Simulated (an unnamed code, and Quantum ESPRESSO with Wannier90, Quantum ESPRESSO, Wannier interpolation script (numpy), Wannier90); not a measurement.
# TiNb: Hall conductivities by two programs

The same cell of TiNb goes through two programs. Which numbers are robust?

Method: PBE, plane waves, spinors with spin–orbit coupling; Wannier interpolation, in the unnamed code, and Quantum ESPRESSO with Wannier90.

Most raw output is cut from this account.

### 1. The starting structure

Symmetry: Cmmm, No. 65, orthorhombic system. The conventional cell has a = 3.282 Å, b = 4.636 Å, c = 4.646 Å, α = 90.00°, β = 90.00°, γ = 90.00°. Nearest to Ti lie 4 Ti at 2.84 Å and 4 Nb at 2.84 Å. Nb has 4 Nb at 2.84 Å and 4 Ti at 2.84 Å nearest. Farther neighbours are not listed.

The cell is taken from the Materials Project. The cell comes from a database of computed structures and need not be a phase that has been made.

### 2. SCF on spinors, the unnamed code

A spin Hall current needs spin–orbit coupling here, so the states are spinors from the start. The run fixes the density and the energy scale for the windows of the Wannier step. A path through the zone is solved too, as a test for the model.

Input file input.yaml:

```yaml
crystal:
  lattice:
    - [1.64100443, -2.31804545, 0.0]
    - [1.64100443, 2.31804545, 0.0]
    - [0.0, 0.0, 4.64594597]
  atoms:
    - { symbol: Ti, position: [0.5, 0.5, 0.5] }
    - { symbol: Nb, position: [0.0, 0.0, 0.0] }
kpoints:
  mp_grid: { grid: [8, 8, 5] }
  band_path:
    path:
      - [0.0, 0.0, 0.0]
      - [-0.5, 0.5, 0.0]
      - [-0.3752897728, 0.6247102272, 0.0]
      - [0.3752897728, 0.3752897728, 0.0]
      - [0.0, 0.0, 0.0]
      - [0.0, 0.0, 0.5]
    npoints: 15
scf:
  occupations: { method: fermi_dirac, width: 0.05 }
  n_extra_bands: 29
  max_iter: 120
  lower_state_search: "off"
hamiltonian:
  xc: pbe
  pseudopotentials: { kind: nc_fr }
magnetization:
  noncollinear: true
  spin_orbit: true
basis:
  ecutwfc: 910.0
output:
  write_bands: true
  eigenvalues: true
checkpoint:
  write: ck
```

Command:

```console
$ dft run input.yaml --threads 4 --pin off --max-ram 9216MiB --backend cpu --events-out ev --progress --plain --runs-dir out
```

Elapsed: 23 s, on 4 threads of Arm Neoverse V2, shared host; peak memory 0.77 GiB; 91 s of CPU time.

Numbers from this step:

* Fermi energy: 15.64 eV

The run, held to time reversal, converged; its Fermi energy lies at 15.64 eV on this program's zero.

The cutoff lies under the one recommended for these potentials, to save time; total energies need not be converged at it.

### 3. Overlaps and projections

The dense sums are done on a tight-binding model made from this coarse mesh. The frozen window covers the Fermi energy, where the model has to be best; the outer window reaches high to give the trial orbitals states to project on.

Trial orbitals: Ti 4s, Ti 4p, Ti 3d, Nb 5s, Nb 5p and Nb 4d (36 spinor functions). The windows are counted from the Fermi energy of the run before: outer to 36.7 eV above it, frozen to 3.0 eV.

input.yaml, the sections that differ from step 2:

```yaml
kpoints:
  mp_grid: { grid: [8, 8, 5] }
checkpoint:
  read: ck
  post_process_only: true
output:
  wannier:
    kmesh: [5, 5, 3]
    projections:
      - { species: Ti, l: s, shell: 4 }
      - { species: Ti, l: p, shell: 4 }
      - { species: Ti, l: d, shell: 3 }
      - { species: Nb, l: s, shell: 5 }
      - { species: Nb, l: p, shell: 5 }
      - { species: Nb, l: d, shell: 4 }
    seedname: w
    disentanglement: { window: [9.56, 52.31], frozen_window: [9.56, 18.64] }
# crystal, scf, hamiltonian, magnetization, basis: as in step 2
```

It took 73 s on 4 threads; peak memory 1.2 GiB.

The run warns that some states missed the solver's threshold; the test on the path below shows whether that reached the model.

The run wrote the overlaps, projections and energies for the next step.

### 4. Berry-phase sums

The spin Berry curvature peaks sharply where spin–orbit coupling splits states near the Fermi energy, so the sum is repeated on finer meshes, and a temperature smooths the occupation step.

A script picks the subspace from the projections, lowers the spread by a short descent, and takes spin and orbital operators from the orthonormalised projections. Pairs of states closer than 0.02 eV are damped in the spin and orbital sums (the key broadening serves the optics alone). Meshes are rounded to multiples of the Wannier mesh, and the results are averaged over the point group, which imposes its zeros and equalities. The tops of the windows are set anew from the energies on the Wannier mesh. The key l_leaves_out drops the listed p shells from the orbital operator. 

Input file berry.in:

```
seed = w
model = projections
fermi_energy = 15.64282
temperature = 100
threads = 4
electrons = 9
meshes = 25 25 15  50 50 30  75 75 45
reduce_mesh = true
outer_window = 9.56 51.66
frozen_window = 9.56 18.64
subspace_iterations = 15
spread_steps = 150
start = atomic
l_leaves_out = 2 5  # p shells of the metals
broadening = 0.2
bands_file = bands.tsv
path = 0 0 0  -0.5 0.5 0  -0.37528977 0.62471023 0  0.37528977 0.37528977 0  0 0 0  0 0 0.5
check_window = 1.5
```

Command:

```console
$ python berry.py berry.in
```

It took 62 s on 4 threads; peak memory 0.43 GiB; 3.2 min of CPU time.

The model follows the run's bands within 1.5 eV of the Fermi energy to 24 meV r.m.s. and 118 meV at worst, inside the 50 and 400 meV that were set as limits.

On the meshes from coarse to fine the spin Hall component z:xy at 100 K reads -48, -61 and -54 (hbar/e) S/cm. The last step changes it by about 13 %, so the sum is not converged.

T = 100 K, mesh [75, 75, 45]. Table of spin Hall conductivity by shift of the Fermi energy, zero at the neutral filling; values in (hbar/e) S/cm:

| shift of the Fermi energy (eV) | z:xy | x:yz | y:zx |
| --- | --- | --- | --- |
| -1.50 | 147 | -11.5 | 49.4 |
| -1.40 | 70.3 | 46.8 | 15.5 |
| -1.30 | 49.2 | 92 | 20 |
| -1.20 | 258 | 229 | 205 |
| -1.10 | 284 | 405 | 258 |
| -1.00 | 89.4 | 182 | 128 |
| -0.90 | 27 | 114 | -151 |
| -0.80 | -68 | -20.6 | -108 |
| -0.65 | -362 | -70 | -1.9 |
| -0.55 | -303 | -111 | -36.6 |
| -0.45 | -141 | -82.8 | 79.4 |
| -0.35 | -131 | -157 | 61.1 |
| -0.25 | -182 | -216 | 196 |
| -0.15 | -82.1 | -287 | -60.6 |
| -0.05 | -42.3 | 2.7 | -17 |
| 0.00 | -53.9 | 188 | 14.6 |
| 0.05 | -70.5 | 205 | -56.8 |
| 0.15 | -120 | 53.7 | -136 |
| 0.25 | -227 | -22.7 | -57.9 |
| 0.35 | -498 | -68.4 | -31.3 |
| 0.45 | -372 | -97.5 | 26 |
| 0.55 | -266 | -75.8 | -11.5 |
| 0.65 | -228 | -81.2 | -140 |
| 0.80 | -415 | -292 | -319 |
| 0.90 | -340 | -296 | -298 |
| 1.00 | -258 | -298 | -334 |
| 1.10 | -252 | -234 | -214 |
| 1.20 | -200 | -239 | -197 |
| 1.30 | -224 | -253 | -185 |
| 1.40 | -224 | -230 | -197 |
| 1.50 | -192 | -211 | -210 |

### 5. The state with spin–orbit coupling, Quantum ESPRESSO

The second program starts from the same cell.

Input file scf.in:

```
&control
  calculation = 'scf', prefix = 'w', outdir = './tmp', pseudo_dir = './pseudo'
/
&system
  ibrav = 0, nat = 2, ntyp = 2
  ecutwfc = 57
  occupations = 'smearing', smearing = 'mv', degauss = 0.009996
  nbnd = 55
  noncolin = .true., lspinorb = .true.
/
&electrons
  conv_thr = 1e-09, mixing_beta = 0.4, mixing_mode = 'plain', electron_maxstep = 100
/
CELL_PARAMETERS angstrom
 1.64100443 -2.31804545 0.00000000
 1.64100443 2.31804545 0.00000000
 0.00000000 0.00000000 4.64594597
ATOMIC_SPECIES
 Ti 1.0 Ti.upf
 Nb 1.0 Nb.upf
ATOMIC_POSITIONS crystal
 Ti 0.50000000 0.50000000 0.50000000
 Nb 0.00000000 0.00000000 0.00000000
K_POINTS automatic
 8 8 5 0 0 0
```

Command:

```console
$ OMP_NUM_THREADS=1 mpirun -n 4 pw.x -nk 4 -in scf.in > scf.out
```

This step gave:

```yaml
fermi_energy: 15.65 eV
```

The run, held to time reversal, converged; its Fermi energy lies at 15.65 eV on this program's zero.

### 6. Non-self-consistent run

This interface needs every point of a uniform mesh, without symmetry, and many empty states for the outer window.

Input file nscf.in:

```
&control
  calculation = 'nscf', prefix = 'w', outdir = './tmp', pseudo_dir = './pseudo', verbosity = 'low'
/
&system
  ibrav = 0, nat = 2, ntyp = 2
  ecutwfc = 57
  occupations = 'smearing', smearing = 'mv', degauss = 0.009996
  nbnd = 90
  noncolin = .true., lspinorb = .true.
  nosym = .true., noinv = .true.
/
&electrons
  conv_thr = 1e-09, mixing_beta = 0.4, mixing_mode = 'plain', electron_maxstep = 100, diago_full_acc = .true.
/
CELL_PARAMETERS angstrom
 1.64100443 -2.31804545 0.00000000
 1.64100443 2.31804545 0.00000000
 0.00000000 0.00000000 4.64594597
ATOMIC_SPECIES
 Ti 1.0 Ti.upf
 Nb 1.0 Nb.upf
ATOMIC_POSITIONS crystal
 Ti 0.50000000 0.50000000 0.50000000
 Nb 0.00000000 0.00000000 0.00000000
K_POINTS crystal
75
 0.0000000000 0.0000000000 0.0000000000 0.01333333
 0.0000000000 0.0000000000 0.3333333333 0.01333333
 0.0000000000 0.0000000000 0.6666666667 0.01333333
 ... (the rest of the uniform mesh)
```

Command:

```console
$ OMP_NUM_THREADS=1 mpirun -n 4 pw.x -nk 4 -in nscf.in > nscf.out
```

### 7. Overlaps, projections and spin matrices

Overlaps between neighbouring points give spreads and the position operator; the spin matrices serve the spin current.

Input file pw2wan.in:

```
&inputpp
  outdir = './tmp', prefix = 'w', seedname = 'w'
  write_mmn = .true., write_amn = .true., write_spn = .true., spn_formatted = .true.
/
```

Command:

```console
$ OMP_NUM_THREADS=1 mpirun -n 4 pw2wannier90.x -in pw2wan.in > pw2wannier90.out
```

### 8. Wannier90

The subspace is chosen for smoothness across the zone with the frozen states kept; with no localisation steps the functions are the projections of the trial orbitals on that subspace.

Input file w.win:

```
num_wann = 36
num_bands = 74
exclude_bands = 1-16
dis_win_max = 55.51
dis_froz_max = 18.65
dis_num_iter = 100
dis_conv_tol = 1e-7
dis_mix_ratio = 0.8
num_iter = 0
conv_tol = 1e-6
conv_window = 4
num_print_cycles = 50
guiding_centres = true
spinors = true
spn_formatted = true
write_u_matrices = true
begin projections
f=0.500000,0.500000,0.500000:s;p;d
f=0.000000,0.000000,0.000000:s;p;d
end projections
begin unit_cell_cart
ang
 1.64100443 -2.31804545 0.00000000
 1.64100443 2.31804545 0.00000000
 0.00000000 0.00000000 4.64594597
end unit_cell_cart
begin atoms_frac
Ti 0.50000000 0.50000000 0.50000000
Nb 0.00000000 0.00000000 0.00000000
end atoms_frac
mp_grid = 5 5 3
begin kpoints
 0.0000000000 0.0000000000 0.0000000000
 0.0000000000 0.0000000000 0.3333333333
 0.0000000000 0.0000000000 0.6666666667
 ... (the rest of the uniform mesh)
end kpoints
```

Command:

```console
$ OMP_NUM_THREADS=1 mpirun -n 4 wannier90.x w > wannier90.out
```

Wannier90's subspace iteration was stopped at its cap, which is common practice; the check of the interpolation is the first test of the model.

This step gave:

```yaml
gauge_invariant_spread: 31.56 Å²
diagonal_spread: 3.13e-4 Å²
off_diagonal_spread: 22.77 Å²
total_spread: 54.33 Å²
```

Interpolated by postw90 (geninterp) along a path through the zone, the model misses the run's bands near the Fermi energy by 24 meV r.m.s. (94 meV at most).

### 9. Sums over the zone

The same sums are made on Wannier90's model.

A script takes Wannier90's subspace and gauge as they are, with no iterations of its own, and reads the exact spin matrices. Pairs of states closer than 0.02 eV are damped in the spin and orbital sums (the key broadening serves the optics alone). Meshes are rounded to multiples of the Wannier mesh, and the results are averaged over the point group, which imposes its zeros and equalities. 

Input file berry.in:

```
seed = w
model = wannier90
reduce_mesh = true
fermi_energy = 15.64973
temperature = 100
threads = 4
electrons = 9
meshes = 25 25 15  50 50 30  75 75 45
outer_window = 9.51 55.51
frozen_window = 9.51 18.65
broadening = 0.2
```

Command:

```console
$ python berry.py berry.in
```

It took 45 s on 4 threads; peak memory 0.4 GiB; 2.9 min of CPU time.

The model follows the run's bands within 1.5 eV of the Fermi energy to 24 meV r.m.s. and 94 meV at worst, inside the 50 and 400 meV that were set as limits.

On the meshes from coarse to fine the spin Hall component z:xy at 100 K reads -31, -50 and -49 (hbar/e) S/cm. The last step changes it by about 3 %.

### 10. Side by side

Potentials: norm-conserving in the unnamed code, norm-conserving in Quantum ESPRESSO (the same PseudoDojo files). Cutoffs 910 and 775.5 eV, self-consistent meshes 8×8×5 and 8×8×5, smearing 0.05 and 0.136 eV.

| quantity | unnamed code | Quantum ESPRESSO |
| --- | --- | --- |
| spin Hall conductivity ((hbar/e) S/cm) | -54 | -49 |
| miss along the path near the Fermi energy, r.m.s. (eV) | 0.02421 | 0.024 |

The runs together, line z:xy. The spin Hall conductivity, z:xy by shift of the Fermi energy, zero at the neutral filling; values in (hbar/e) S/cm:

| shift of the Fermi energy (eV) | unnamed code | Quantum ESPRESSO |
| --- | --- | --- |
| -1.50 | 147 | 182 |
| -1.40 | 70.3 | 47.8 |
| -1.30 | 49.2 | 31 |
| -1.20 | 258 | 225 |
| -1.10 | 284 | 479 |
| -1.00 | 89.4 | 132 |
| -0.90 | 27 | 21.9 |
| -0.80 | -68 | -129 |
| -0.65 | -362 | -431 |
| -0.55 | -303 | -95.1 |
| -0.45 | -141 | -71.5 |
| -0.35 | -131 | -60.2 |
| -0.25 | -182 | -280 |
| -0.15 | -82.1 | -60 |
| -0.05 | -42.3 | -31.1 |
| 0.00 | -53.9 | -48.8 |
| 0.05 | -70.5 | -65.3 |
| 0.15 | -120 | -117 |
| 0.25 | -227 | -216 |
| 0.35 | -498 | -491 |
| 0.45 | -372 | -318 |
| 0.55 | -266 | -226 |
| 0.65 | -228 | -226 |
| 0.80 | -415 | -407 |
| 0.90 | -340 | -298 |
| 1.00 | -258 | -241 |
| 1.10 | -252 | -257 |
| 1.20 | -200 | -194 |
| 1.30 | -224 | -213 |
| 1.40 | -224 | -228 |
| 1.50 | -192 | -210 |

### 11. Outcome

```json
{
 "spin Hall conductivity, the unnamed code": "-54 (hbar/e) S/cm",
 "spin Hall conductivity, Quantum ESPRESSO": "-49 (hbar/e) S/cm"
}
```

What this shows: The spin Hall conductivities, -54 and -49, differ by 9.3 % of the larger, which lies inside the last mesh step of the sums (6.9), so no difference between the programs is shown. In doubt for the unnamed code: the spin Hall value (not converged in the mesh; on the coarsest mesh the averaging over the point group removed a part that isn't small against it). In doubt for Quantum ESPRESSO: the spin Hall value (not converged in the mesh; on the coarsest mesh the averaging over the point group removed a part that isn't small against it). Over the scan the two curves (z:xy) lie furthest apart at a shift of -0.70 eV (-177 against -441), which is 53 % of the larger curve's peak. Both models are summed by one script on like meshes, so this tests the states and the Wannier functions, not the sum. The spin operators differ too: projected for the unnamed code, exact for Quantum ESPRESSO. postw90, at 0 K, on coarse meshes and at the typed Fermi energy, gives a spin Hall component z:xy of -56.6 on 20×20×12; sums at 0 K on such meshes scatter, so these are rough checks. Only the intrinsic part is computed; wherever there are carriers, scattering adds side-jump and skew parts of either sign. The cell comes from a database of computed structures and need not be a phase that has been made.

[Logs and program files are shortened in this print: banners, set-up blocks, solver, clock and traceback lines can be left out without a mark of their own.]

[Logs are printed without paths, hosts, clocks, repeated set-up lines and the standing remarks that a program may print on its own settings, such as how far it seeks lower states.]

[Hosts, paths, dates, database ids (printed as entryN), source tags and the programs' standing remarks are cut or masked in the printed files.]

[Where a cell is said to come from a database of computed structures, the database is the Materials Project.]

[Lattice constants of own cells that a recipe calls measured were typed without a cited source.]

[This study's Quantum ESPRESSO runs used version 7.5.]
